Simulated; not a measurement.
# Collinear magnetic orders of Cs2CuF4, part 2 of 2

Wanted: the moments of Cs2CuF4 and the energy of each order that was tried.

Plane-wave spin-polarised DFT; first run at PBEsol with U = 6 eV on Cu d; each input names its own settings.

So far, largest site moment (μB): step 2 (run 1 (ferro +)) 0.767; step 3 (start 2: antiferro q=(0,0,1/2) +−) 0.755.

In doubt: couplings from runs with rigid moments are approximate, which bears on exchange couplings and what follows from them.

### 4. Order 3, typed as antiferro q=(0,1/2,0) +−

Level of this step: PBEsol with U = 6 eV on Cu d; plane-wave spin-polarised DFT, collinear, default PAW files, self-consistent single point.

A self-consistent run from these starting moments shows which magnetic state they lead to.

To compare like with like, the orbital state of the lowest run so far is carried over.

This order needs a doubled cell of 14 atoms.

This run holds the same structure in another cell (b 7.695 → 15.391 Å, c 15.391 → 7.695 Å).

input.yaml reads:

```yaml
crystal:
  lattice:
    - [-2.1597035575, 2.1597035575, 7.0632472]
    - [4.319407115, -4.319407115, 14.1264944]
    - [2.1597035575, 2.1597035575, -7.0632472]
  atoms:
    - { symbol: Cs, position: [0.35435957, 0.177179785, 0.0] }
    - { symbol: Cs, position: [0.35435957, 0.677179785, 0.0] }
    - { symbol: Cs, position: [0.64564043, 0.322820215, 0.0] }
    - { symbol: Cs, position: [0.64564043, 0.822820215, 0.0] }
    - { symbol: Cu, position: [0.0, 0.0, 0.0], spin: 1.0 }
    - { symbol: Cu, position: [0.0, 0.5, 0.0], spin: -1.0 }
    - { symbol: F, position: [0.13390815, 0.066954075, 0.0] }
    - { symbol: F, position: [0.13390815, 0.566954075, 0.0] }
    - { symbol: F, position: [0.86609184, 0.43304592, 0.0] }
    - { symbol: F, position: [0.86609184, 0.93304592, 0.0] }
    - { symbol: F, position: [0.5, 0.0, 0.5] }
    - { symbol: F, position: [0.5, 0.5, 0.5] }
    - { symbol: F, position: [0.0, 0.25, 0.5] }
    - { symbol: F, position: [0.0, 0.75, 0.5] }
magnetization:
  spin_polarized: true
kpoints:
  mp_grid: { grid: [10, 5, 10] }
hamiltonian:
  xc: pbesol
  hubbard:
    occupation_matrices:
      a2_more:
        matrix:
          - [0.9899, 0.0, 0.0, 0.0, 0.0]
          - [0.0, 0.9971, 0.0, 0.0, 0.0]
          - [0.0, 0.0, 0.9971, 0.0, 0.0]
          - [0.0, 0.0, 0.0, 0.9942, 0.0]
          - [0.0, 0.0, 0.0, 0.0, 0.998]
      a2_less:
        matrix:
          - [0.2454, 0.0, 0.0, 0.0, 0.0]
          - [0.0, 0.9977, 0.0, 0.0, 0.0]
          - [0.0, 0.0, 0.9977, 0.0, 0.0]
          - [0.0, 0.0, 0.0, 0.9965, 0.0]
          - [0.0, 0.0, 0.0, 0.0, 0.998]
    sites:
      - { site: 4, l: d, u_eff: 6.0, starting_ns: [{ spin: up, occupation_matrix: a2_more }, { spin: down, occupation_matrix: a2_less }] }
      - { site: 5, l: d, u_eff: 6.0, starting_ns: [{ spin: up, occupation_matrix: a2_less }, { spin: down, occupation_matrix: a2_more }] }
    projectors: ortho-atomic
scf:
  occupations: { method: fermi_dirac, width: 0.1 }
  lower_state_search: "off"
checkpoint:
  write: ground.run
  compress: false
  write_wavefunctions: false
  write_every: 100000
```

Run with:

```console
> dft run input.yaml --threads 4 --pin off --max-ram 8192MiB --backend cpu --events-out ev --progress --plain --runs-dir out
```

Numbers of over 12 decimals in the logs are rounded to 6 here.

Output:

```text
[...]
Crystal: 14 atoms, lattice volume = 263.562 Å³
Basis set: ecut = 420 eV, 5149 PW (Γ), FFT grids on a1+a3, a2+2a3, a3
Bands: 80, of which v1, the nominal top of the filled ones, is band 65 counted from 1 (64 counted from 0)
Symmetry: 4 space group operations
[...]
k-points: 141 of 500
[...]
Starting moments: Σ|m| = 2 μB on 2 of 14 sites
[...]
Free energy (F): -41931.696580 eV
[...]
Internal energy: -41931.696551 eV  (E = F + TS)
E sigma→0 (E₀):  -41931.696565 eV
Entropy (-TS):   -0.000029 eV (-0.002 meV/atom)
Fermi energy:    5.561064 eV
[...]
--- Specified on-site occupations, and those of the state reported ---
  electrons in the specified blocks: 18.4232 specified, 18.4241 found
[...]
Occupation matrices written to <dir>
[key lines of the parts left out:]
SCF converged after 18 iterations
Magnetization: 0.0000 μB (65.0000 up, 65.0000 down)
```

Run time: 1.9 min. Hardware: 4 threads of Arm Neoverse V1, shared host; peak memory 3.9 GiB.

Site moment by atom:

```
atom  site moment (μB)
 Cs1             0.001
 Cs2            -0.001
 Cs3            -0.001
 Cs4             0.001
 Cu5             0.760
 Cu6            -0.760
  F7             0.054
  F8            -0.054
  F9            -0.054
 F10             0.054
 F11             0.037
 F12            -0.037
 F13             0.000
 F14             0.000
```

The run ends antiferromagnetic, with moments up to 0.760 μB, 0.867 meV an atom below the first run in free energy.

### 5. Order 4, typed as ferro +

A self-consistent run from these starting moments shows which magnetic state they lead to.

The same order again, its shells started from the orbital state of the lowest run.

input.yaml reads:

```yaml
crystal:
  lattice:
    - [-2.1597035575, 2.1597035575, 7.0632472]
    - [2.1597035575, -2.1597035575, 7.0632472]
    - [2.1597035575, 2.1597035575, -7.0632472]
  atoms:
    - { symbol: Cs, position: [0.35435957, 0.35435957, 0.0] }
    - { symbol: Cs, position: [0.64564043, 0.64564043, 0.0] }
    - { symbol: Cu, position: [0.0, 0.0, 0.0], spin: 1.0 }
    - { symbol: F, position: [0.13390815, 0.13390815, 0.0] }
    - { symbol: F, position: [0.86609184, 0.86609184, 0.0] }
    - { symbol: F, position: [0.5, 0.0, 0.5] }
    - { symbol: F, position: [0.0, 0.5, 0.5] }
magnetization:
  spin_polarized: true
kpoints:
  mp_grid: { grid: [10, 10, 10] }
hamiltonian:
  xc: pbesol
  hubbard:
    occupation_matrices:
      a2_more:
        matrix:
          - [0.9899, 0.0, 0.0, 0.0, 0.0]
          - [0.0, 0.9971, 0.0, 0.0, 0.0]
          - [0.0, 0.0, 0.9971, 0.0, 0.0]
          - [0.0, 0.0, 0.0, 0.9942, 0.0]
          - [0.0, 0.0, 0.0, 0.0, 0.998]
      a2_less:
        matrix:
          - [0.2454, 0.0, 0.0, 0.0, 0.0]
          - [0.0, 0.9977, 0.0, 0.0, 0.0]
          - [0.0, 0.0, 0.9977, 0.0, 0.0]
          - [0.0, 0.0, 0.0, 0.9965, 0.0]
          - [0.0, 0.0, 0.0, 0.0, 0.998]
    sites:
      - { site: 2, l: d, u_eff: 6.0, starting_ns: [{ spin: up, occupation_matrix: a2_more }, { spin: down, occupation_matrix: a2_less }] }
    projectors: ortho-atomic
scf:
  occupations: { method: fermi_dirac, width: 0.1 }
  lower_state_search: "off"
checkpoint:
  write: ground.run
  compress: false
  write_wavefunctions: false
  write_every: 100000
```

Output:

```text
[...]
Crystal: 7 atoms, lattice volume = 131.781 Å³
Basis set: ecut = 420 eV, 2559 PW (Γ), FFT grids on a1+a3, a2+a3, a3
Bands: 40, of which v1, the nominal top of the filled ones, is band 33 counted from 1 (32 counted from 0)
Symmetry: 16 space group operations
[...]
k-points: 102 of 1000
[...]
Starting moments: Σ|m| = 1 μB on 1 of 7 sites
[...]
Free energy (F): -20965.842219 eV
[...]
Internal energy: -20965.842177 eV  (E = F + TS)
E sigma→0 (E₀):  -20965.842198 eV
Entropy (-TS):   -0.000042 eV (-0.006 meV/atom)
Fermi energy:    5.505892 eV
[...]
--- Specified on-site occupations, and those of the state reported ---
  electrons in the specified blocks: 9.2116 specified, 9.2092 found
[...]
Occupation matrices written to <dir>
[key lines of the parts left out:]
SCF converged after 16 iterations
Magnetization: 1.0000 μB (33.0000 up, 32.0000 down)
```

It took 29 s on 4 threads; peak memory 1.1 GiB; 1.8 min of CPU time.

The run ends ferromagnetic, with moments up to 0.767 μB.

It ends on the same state as the earlier run of this order.

### 6. Energies of the orders

Lowest of the starts tried; no proof of the ground state. Ranking, by row:

```
             typed order        final state  order kept  energy over the lowest (meV an atom)  energy (meV a magnetic atom)  largest moment (μB)  net moment (μB a cell)  atoms
antiferro q=(0,0,1/2) +-  antiferromagnetic         yes                                     0                             0                0.755                       0     14
antiferro q=(0,1/2,0) +-  antiferromagnetic         yes                                 0.452                         3.162                 0.76                       0     14
                 ferro +      ferromagnetic         yes                                 1.319                         9.233                0.767                       1      7
```

### 7. Do the couplings give these energies?

Couplings from a run on the lowest state (rigid moments), the nearest shells, then any above a tenth of the largest J:

```
 pair  distance (Å)  mean J (meV)  range within the shell (meV)
Cu–Cu          4.32         -1.39                             0
Cu–Cu          6.11        -0.157                             0
Cu–Cu          7.70      -0.00113                             0
Cu–Cu          8.64       0.00351                             0
Cu–Cu          9.66        3.1e-4                             0
```

With E = −Σ J e·e over ordered pairs, summed pair by pair out to 9.83 Å, the orders cost (meV a magnetic atom):

```
             typed order  self-consistent  from the couplings
antiferro q=(0,0,1/2) +-              0.0                 0.0
antiferro q=(0,1/2,0) +-              3.2                 4.3
                 ferro +              9.2                11.1
```

### 8. Summary of results

```
lowest state found                : antiferromagnetic (typed antiferro q=(0,0,1/2) +−)
largest site moment in that state : 0.755 μB
net moment a cell in that state   : 0 μB
next state                        : antiferromagnetic, 3.16 meV a magnetic atom higher
```

**Reading.** Of the runs that finished, the antiferromagnetic state from the start «antiferro q=(0,0,1/2) +−» lies lowest, with moments up to 0.755 μB, 3.2 meV a magnetic atom below the next, another antiferromagnetic state. The moments on Cu change by no more than 2 % between the orders, so they keep their size. The couplings rank the orders as the self-consistent runs do; the largest miss is 1.86 meV, on an order at 9.23 meV.

Caveats: Only 3 distinct end states were reached, which is no proof of the ground state: further patterns and wavevectors are not in the ranking. The cell is a computed entry of a database, at its computed volume; whether it is the phase that this substance takes at low temperature was not checked, so the results belong to this structure alone. The program's own search for lower states was off in the run that this rests on.

[Logs and program files are shortened in this print: banners, set-up blocks, solver, clock and traceback lines can be left out without a mark of their own.]

[Logs are printed without paths, hosts, clocks, repeated set-up lines and the standing remarks that a program may print on its own settings, such as how far it seeks lower states.]

[Hosts, paths, dates, database ids (printed as entryN), source tags and the programs' standing remarks are cut or masked in the printed files.]

[Where a cell is said to come from a database of computed structures, the database is the Materials Project.]
